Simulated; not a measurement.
## AlP: what the settings do to the optical spectrum

How far do the settings move the optical read-outs of AlP? The cell comes from an older database entry, whose edges can differ from later determinations, mostly by under a per cent.

Method: DFT, PBE, plane-wave PAW, default files, scalar-relativistic, independent-particle optical response without local fields.

Report form: the programs' logs are mostly left out.

The database entry behind the starting cell differs from later determinations by our own check (0.1 to 0.3 % short, probably kX units), so it need not match the best structure at ambient conditions.

## 1. The starting structure

It takes space group F-43m (No. 216, cubic). The conventional cell has a = 5.451 Å, b = 5.451 Å, c = 5.451 Å, α = 90.00°, β = 90.00°, γ = 90.00°. Nearest to P lie 4 Al at 2.36 Å. Nearest to Al lie 4 P at 2.36 Å. Farther neighbours are not listed.

## 2. Spectrum

With the density converged, the vertical transitions are summed over the zone.

Input file input.yaml:

```yaml
crystal:
  lattice:
    - [0.0, 2.7255, 2.7255]
    - [2.7255, 0.0, 2.7255]
    - [2.7255, 2.7255, 0.0]
  atoms:
    - { symbol: P, position: [0.75, 0.75, 0.75] }
    - { symbol: Al, position: [0.0, 0.0, 0.0] }
kpoints:
  mp_grid: { grid: [7, 7, 7] }
scf:
  occupations: { method: fixed }
hamiltonian:
  xc: pbe
  pseudopotentials: { kind: paw }
output:
  optics:
    e_range: [0, 30]
    de: 0.05
    sigma: 0.2
    nscf_kmesh: { grid: [10, 10, 10] }
    bands: auto
```

Run with:

```console
dft run input.yaml --threads 2 --pin off --max-ram 5120MiB --backend cpu --events-out ev --progress --plain --runs-dir out
```

It took 10 s on 2 threads of Arm Neoverse V1, shared host; peak memory 0.4 GiB.

Numbers from this step:

- electronic dielectric constant ε∞, mean over x, y and z (by symmetry where fewer were run): 8.709
- absorption onset, first axis (α over 10⁴ cm⁻¹, or the direct gap if that lies higher): 3.350 eV
- main peak of Im epsilon, first axis: 4.515 eV
- centre of weight of the strongest loss peak in the window: 17.03 eV
- photocurrent from vertical transitions in a film 500 nm thick on a perfect mirror (two passes), AM1.5G, no front reflection, all carriers collected: 0.6742 mA/cm²
- least direct gap on the mesh: 3.350 eV
- bands summed: 24
- spectra valid up to: 27.48 eV
- program's estimate of the k-sum error in Im epsilon: 0.09 %
- electrons in the f-sum: 7.071

Table of Im ε, any direction by photon energy; read off at these points:

| photon energy (eV) | Im ε, any direction |
| --- | --- |
| 3.0 | 0.00133 |
| 3.5 | 1.55 |
| 4.0 | 16.9 |
| 4.5 | 35.5 |
| 5.0 | 16.5 |
| 5.5 | 16.2 |
| 6.0 | 10.1 |
| 6.5 | 7.11 |
| 7.0 | 5.16 |
| 7.5 | 3.90 |
| 8.0 | 3.14 |
| 8.5 | 2.41 |
| 9.0 | 2.07 |
| 9.5 | 1.52 |
| 10.0 | 1.25 |
| 10.5 | 1.000 |
| 11.0 | 0.731 |
| 11.5 | 0.553 |
| 12.0 | 0.517 |
| 12.5 | 0.450 |
| 13.0 | 0.356 |
| 13.5 | 0.301 |
| 14.0 | 0.260 |
| 14.5 | 0.256 |
| 15.0 | 0.255 |
| 15.5 | 0.231 |
| 16.0 | 0.198 |
| 16.5 | 0.169 |
| 17.0 | 0.145 |
| 17.5 | 0.116 |
| 18.0 | 0.111 |
| 18.5 | 0.0873 |
| 19.0 | 0.0716 |
| 19.5 | 0.0639 |
| 20.0 | 0.0569 |
| 20.5 | 0.0597 |
| 21.0 | 0.0544 |
| 21.5 | 0.0504 |
| 22.0 | 0.0516 |
| 22.5 | 0.0427 |
| 23.0 | 0.0354 |
| 23.5 | 0.0307 |
| 24.0 | 0.0304 |
| 24.5 | 0.0296 |
| 25.0 | 0.0322 |
| 25.5 | 0.0160 |
| 26.0 | 0.0169 |

The Im ε, any direction has its highest peak at 4.5 eV. 

## 3. Spin-orbit coupling

Spin-orbit coupling splits p, d and f bands, most on heavy atoms, and doubles the states to solve for.

This step: DFT, PBE, plane-wave PAW, default files, with spin-orbit coupling, independent-particle optical response without local fields.

input.yaml, the sections that differ from step 2:

```yaml
hamiltonian:
  xc: pbe
  pseudopotentials: { kind: paw_fr }
magnetization:
  noncollinear: true
  spin_orbit: true
output:
  optics:
    e_range: [0, 15]
    de: 0.05
    sigma: 0.2
    nscf_kmesh: { grid: [10, 10, 10] }
    bands: { spectra_wanted_up_to: 15 }
# crystal, kpoints, scf: as in step 2
```

The job ended after 47 s (2 threads; peak memory 0.64 GiB).

This step gave:

```
absorption onset, first axis (α over 10⁴ cm⁻¹, or the direct gap if that lies higher)                                                               : 3.330 eV
photocurrent from vertical transitions in a film 500 nm thick on a perfect mirror (two passes), AM1.5G, no front reflection, all carriers collected : 0.7073 mA/cm²
least direct gap on the mesh                                                                                                                        : 3.330 eV
bands summed                                                                                                                                        : 38
spectra valid up to                                                                                                                                 : 21.50 eV
electrons in the f-sum                                                                                                                              : 7.006
```

The runs together. The Im ε by photon energy; read off at these points:

| photon energy (eV) | base run | spin-orbit coupling |
| --- | --- | --- |
| 3.0 | 0.00133 | 0.00152 |
| 4.0 | 16.9 | 16.9 |
| 4.5 | 35.5 | 35.5 |
| 5.0 | 16.5 | 16.5 |
| 5.6 | 16.2 | 16.2 |
| 6.0 | 10.1 | 10.1 |
| 7.0 | 5.16 | 5.16 |
| 8.0 | 3.14 | 3.14 |
| 9.0 | 2.07 | 2.07 |
| 10.0 | 1.25 | 1.25 |
| 11.0 | 0.731 | 0.731 |
| 12.0 | 0.517 | 0.517 |
| 13.0 | 0.356 | 0.356 |
| 14.0 | 0.260 | 0.260 |
| 15.0 | 0.255 | 0.255 |
| 16.0 | 0.198 | - |
| 17.0 | 0.145 | - |
| 18.0 | 0.111 | - |
| 19.0 | 0.0716 | - |
| 20.0 | 0.0569 | - |
| 21.0 | 0.0544 | - |
| 22.0 | 0.0516 | - |
| 23.0 | 0.0354 | - |
| 24.0 | 0.0304 | - |
| 25.0 | 0.0322 | - |
| 26.0 | 0.0169 | - |

ε∞ stays at 8.71, the least direct gap goes from 3.35 to 3.33 eV, the onset goes from 3.35 to 3.33 eV and the main peak stays at 4.52 eV, at 4.7 times the base run's time.

## 4. Norm-conserving files

Norm-conserving potentials need a higher cutoff and treat the core region otherwise than PAW, so they check the potentials.

This step: DFT, PBE, plane waves, norm-conserving files, scalar-relativistic, independent-particle optical response without local fields.

input.yaml, the sections that differ from step 3:

```yaml
hamiltonian:
  xc: pbe
  pseudopotentials: { kind: nc }
output:
  optics:
    e_range: [0, 30]
    de: 0.05
    sigma: 0.2
    nscf_kmesh: { grid: [10, 10, 10] }
    bands: auto
# crystal, kpoints, scf: as in step 3
# magnetization: removed
```

Run time: 9 s. Hardware: 2 threads; peak memory 0.37 GiB; 18 s of CPU time.

Read-outs, printed or worked out from the files:

```
electronic dielectric constant ε∞, mean over x, y and z (by symmetry where fewer were run)                                                          : 8.717
absorption onset, first axis (α over 10⁴ cm⁻¹, or the direct gap if that lies higher)                                                               : 3.326 eV
main peak of Im epsilon, first axis                                                                                                                 : 4.514 eV
centre of weight of the strongest loss peak in the window                                                                                           : 17.10 eV
photocurrent from vertical transitions in a film 500 nm thick on a perfect mirror (two passes), AM1.5G, no front reflection, all carriers collected : 0.7226 mA/cm²
least direct gap on the mesh                                                                                                                        : 3.326 eV
bands summed                                                                                                                                        : 24
spectra valid up to                                                                                                                                 : 27.53 eV
program's estimate of the k-sum error in Im epsilon                                                                                                 : 0.08 %
electrons in the f-sum                                                                                                                              : 7.072
```

The runs together. The Im ε by photon energy; read off at these points:

| photon energy (eV) | base run | norm-conserving files |
| --- | --- | --- |
| 3.0 | 0.00133 | 0.00221 |
| 4.0 | 16.9 | 16.9 |
| 4.5 | 35.5 | 35.5 |
| 5.0 | 16.5 | 16.4 |
| 5.6 | 16.2 | 16.2 |
| 6.0 | 10.1 | 10.1 |
| 7.0 | 5.16 | 5.17 |
| 8.0 | 3.14 | 3.16 |
| 9.0 | 2.07 | 2.08 |
| 10.0 | 1.25 | 1.26 |
| 11.0 | 0.731 | 0.737 |
| 12.0 | 0.517 | 0.523 |
| 13.0 | 0.356 | 0.362 |
| 14.0 | 0.260 | 0.264 |
| 15.0 | 0.255 | 0.259 |
| 16.0 | 0.198 | 0.203 |
| 17.0 | 0.145 | 0.150 |
| 18.0 | 0.111 | 0.111 |
| 19.0 | 0.0716 | 0.0718 |
| 20.0 | 0.0569 | 0.0563 |
| 21.0 | 0.0544 | 0.0539 |
| 22.0 | 0.0516 | 0.0514 |
| 23.0 | 0.0354 | 0.0350 |
| 24.0 | 0.0304 | 0.0299 |
| 25.0 | 0.0322 | 0.0326 |
| 26.0 | 0.0169 | 0.0150 |

ε∞ hardly moves (8.709 to 8.717), the least direct gap goes from 3.35 to 3.33 eV, the onset goes from 3.35 to 3.33 eV and the main peak hardly moves (4.515 to 4.514 eV), at about the same cost.

## 5. Another setting tried

In this try the input is made faulty on purpose, to show what that does.

This step: DFT, PBE, plane-wave PAW, default files, scalar-relativistic, independent-particle optical response without local fields.

input.yaml: that of step 4 with these lines changed.

```diff
@@ -12,5 +12,6 @@
   occupations: { method: fixed }
+  max_iter: 60
 hamiltonian:
   xc: pbe
-  pseudopotentials: { kind: nc }
+  pseudopotentials: { kind: paw }
 output:
@@ -22 +23,2 @@
     bands: auto
+    nbands: 0.1
```

The job ended after 0.01 s (2 threads; peak memory 0.09 GiB).

The run ended with an error.

The program's message: “Error: YAML parse error: error: line 24 column 5: unknown field `nbands`, expected one of e_range, de, sigma, scheme, scissors, drude_damping, nscf_kmesh, kdotp_interpolation, bands, direct_gap_floor, …”

The change that led to it: output.optics.nbands = 0.1.

The base run's input doesn't have this fault.

## 6. Sum at the mesh points, shifted, 10×10×10

How good is the plain sum over mesh points?

input.yaml, the sections that differ from step 5:

```yaml
scf:
  occupations: { method: fixed }
output:
  optics:
    e_range: [0, 30]
    de: 0.05
    sigma: 0.2
    nscf_kmesh: { grid: [10, 10, 10], shift: [0.5, 0.5, 0.5] }
    kdotp_interpolation: "off"
    bands: auto
# crystal, kpoints, hamiltonian: as in step 5
```

Wall time 7.7 s (2 threads); peak memory 0.32 GiB; 15 s of CPU time.

This step gave:

* electronic dielectric constant ε∞, mean over x, y and z (by symmetry where fewer were run): 8.710
* centre of weight of the strongest loss peak in the window: 17.05 eV
* least direct gap on the mesh: 3.544 eV
* bands summed: 23
* spectra valid up to: 26.14 eV
* electrons in the f-sum: 7.060

The sum runs over mesh points 0.20 Å⁻¹ apart with no interpolation, so peaks are partly noise of the mesh and static values carry its error.

The runs together. The Im ε by photon energy; read off at these points:

| photon energy (eV) | base run | sum at the mesh points, shifted, 10×10×10 |
| --- | --- | --- |
| 3.0 | 0.00133 | 3.7e-4 |
| 3.5 | 1.55 | 1.68 |
| 4.0 | 16.9 | 17.2 |
| 4.5 | 35.5 | 35.3 |
| 5.0 | 16.5 | 15.4 |
| 5.5 | 16.2 | 16.1 |
| 6.0 | 10.1 | 10.1 |
| 6.5 | 7.11 | 8.16 |
| 7.0 | 5.16 | 4.67 |
| 7.5 | 3.90 | 4.04 |
| 8.0 | 3.14 | 3.02 |
| 8.5 | 2.41 | 2.43 |
| 9.0 | 2.07 | 2.08 |
| 9.5 | 1.52 | 1.71 |
| 10.0 | 1.25 | 1.10 |
| 10.5 | 1.000 | 0.878 |
| 11.0 | 0.731 | 0.762 |
| 11.5 | 0.553 | 0.498 |
| 12.0 | 0.517 | 0.537 |
| 12.5 | 0.450 | 0.478 |
| 13.0 | 0.356 | 0.329 |
| 13.5 | 0.301 | 0.349 |
| 14.0 | 0.260 | 0.263 |
| 14.5 | 0.256 | 0.217 |
| 15.0 | 0.255 | 0.298 |
| 15.5 | 0.231 | 0.186 |
| 16.0 | 0.198 | 0.214 |
| 16.5 | 0.169 | 0.157 |
| 17.0 | 0.145 | 0.155 |
| 17.5 | 0.116 | 0.119 |
| 18.0 | 0.111 | 0.110 |
| 18.5 | 0.0873 | 0.0908 |
| 19.0 | 0.0716 | 0.0704 |
| 19.5 | 0.0639 | 0.0673 |
| 20.0 | 0.0569 | 0.0564 |
| 20.5 | 0.0597 | 0.0575 |
| 21.0 | 0.0544 | 0.0489 |
| 21.5 | 0.0504 | 0.0557 |
| 22.0 | 0.0516 | 0.0499 |
| 22.5 | 0.0427 | 0.0451 |
| 23.0 | 0.0354 | 0.0355 |
| 23.5 | 0.0307 | 0.0296 |
| 24.0 | 0.0304 | 0.0302 |
| 24.5 | 0.0296 | 0.0306 |
| 25.0 | 0.0322 | 0.0296 |
| 25.5 | 0.0160 | 0.0159 |
| 26.0 | 0.0169 | - |

ε∞ stays at 8.71, the least direct gap goes from 3.35 to 3.54 eV and the centre of weight of the strongest loss peak stays at 17.0 eV, in 77 % of the base run's time.

## 7. Sum at the mesh points, 10×10×10

Without k·p interpolation the sum runs over the mesh points alone, as most programs do it; it is cheaper and noisier.

input.yaml: that of step 6 with these lines changed.

```diff
@@ -20,3 +20,3 @@
     sigma: 0.2
-    nscf_kmesh: { grid: [10, 10, 10], shift: [0.5, 0.5, 0.5] }
+    nscf_kmesh: { grid: [10, 10, 10] }
     kdotp_interpolation: "off"
```

Wall time 4.2 s (2 threads); peak memory 0.28 GiB; 7.8 s of CPU time.

This step gave:

- electronic dielectric constant ε∞, mean over x, y and z (by symmetry where fewer were run): 8.760
- centre of weight of the strongest loss peak in the window: 16.96 eV
- least direct gap on the mesh: 3.350 eV
- bands summed: 24
- spectra valid up to: 27.76 eV
- electrons in the f-sum: 7.080

The sum runs over mesh points 0.20 Å⁻¹ apart with no interpolation, so peaks are partly noise of the mesh and static values carry its error.

The Im ε has structure finer than the step of the table below, so its rows give means over 1 eV, whole bins alone (the curve runs from 0 to 26.4 eV). Peaks (eV: height): base run 4.5: 35.5; sum at the mesh points, 10×10×10 4.4: 33.6, 5.1: 19.9.

The runs together. Im ε against photon energy; means over each step:

| photon energy (eV) | base run | sum at the mesh points, 10×10×10 |
| --- | --- | --- |
| 2 | 0 | 0 |
| 3 | 0.146 | 0.425 |
| 4 | 17.6 | 18.6 |
| 5 | 20.6 | 19.4 |
| 6 | 11.0 | 11.5 |
| 7 | 5.26 | 4.52 |
| 8 | 3.14 | 3.87 |
| 9 | 2.02 | 1.77 |
| 10 | 1.25 | 1.15 |
| 11 | 0.745 | 0.795 |
| 12 | 0.507 | 0.563 |
| 13 | 0.367 | 0.360 |
| 14 | 0.267 | 0.221 |
| 15 | 0.250 | 0.299 |
| 16 | 0.199 | 0.186 |
| 17 | 0.145 | 0.132 |
| 18 | 0.106 | 0.122 |
| 19 | 0.0731 | 0.0654 |
| 20 | 0.0591 | 0.0533 |
| 21 | 0.0548 | 0.0622 |
| 22 | 0.0493 | 0.0453 |
| 23 | 0.0357 | 0.0374 |
| 24 | 0.0299 | 0.0299 |
| 25 | 0.0281 | 0.0298 |

ε∞ goes from 8.71 to 8.76, the least direct gap stays at 3.35 eV and the centre of weight of the strongest loss peak stays at 17.0 eV, in 41 % of the base run's time.

## 8. Cost and result

Missteps, static runs and runs along another axis are left out of this table.

Times are for 2 threads of Arm Neoverse V1, shared host. The runs compared:

| no. | run | least direct gap on the mesh (eV) | electronic dielectric constant ε∞, mean over x, y and z (by symmetry where fewer were run) | time | memory (GiB) |
| --- | --- | --- | --- | --- | --- |
| 1 | spectrum | 3.350 | 8.709 | 10 s | 0.4 |
| 2 | spin-orbit coupling | 3.330 | 8.709 | 47 s | 0.64 |
| 3 | norm-conserving files | 3.326 | 8.717 | 9 s | 0.37 |
| 4 | sum at the mesh points, shifted, 10×10×10 (k not converged) | 3.544 | 8.710 | 7.7 s | 0.32 |
| 5 | sum at the mesh points, 10×10×10 (k not converged) | 3.350 | 8.760 | 4.2 s | 0.28 |

## 9. What came out

```yaml
electronic_dielectric_constant_eps_infinity_mean_over_x_y_and_z_by_symmetry_where_fewer_were_run_independent_particles: 8.71
absorption_onset_first_axis_alpha_over_1e4_cm_minus1_or_the_direct_gap_if_that_lies_higher: 3.35 eV
main_peak_of_im_epsilon_first_axis: 4.52 eV
centre_of_weight_of_the_strongest_loss_peak_in_the_window_first_axis: 17.0 eV
photocurrent_from_vertical_transitions_in_a_film_500_nm_thick_on_a_perfect_mirror_two_passes_am1p5g_no_front_reflection_all_carriers_collected: 0.674 mA/cm²
```

**Reading.** ε∞ changes by under 1 % in “sum at the mesh points, 10×10×10”, “norm-conserving files”, “sum at the mesh points, shifted, 10×10×10” and “spin-orbit coupling”. Absorption passes 10⁴ cm⁻¹ from the direct gap on, 3.35 eV, in the ultraviolet, so the visible is passed. Across the runs of step 8 the least direct gap on the mesh runs from 3.33 eV (norm-conserving files) to 3.54 eV (sum at the mesh points, shifted, 10×10×10 (k not converged)), while the wall time spans a factor of 11. Excitons and phonon-assisted transitions are missing, and so are local fields; PBE gaps are as a rule too small, which pulls the onset down and ε∞ up. In the base run ε includes the program's bounded estimate of what the bands above those summed add.

[Logs are printed without paths, hosts, clocks, repeated set-up lines and the standing remarks that a program may print on its own settings, such as how far it seeks lower states.]

[Hosts, paths, dates, database ids (printed as entryN), source tags and the programs' standing remarks are cut or masked in the printed files.]
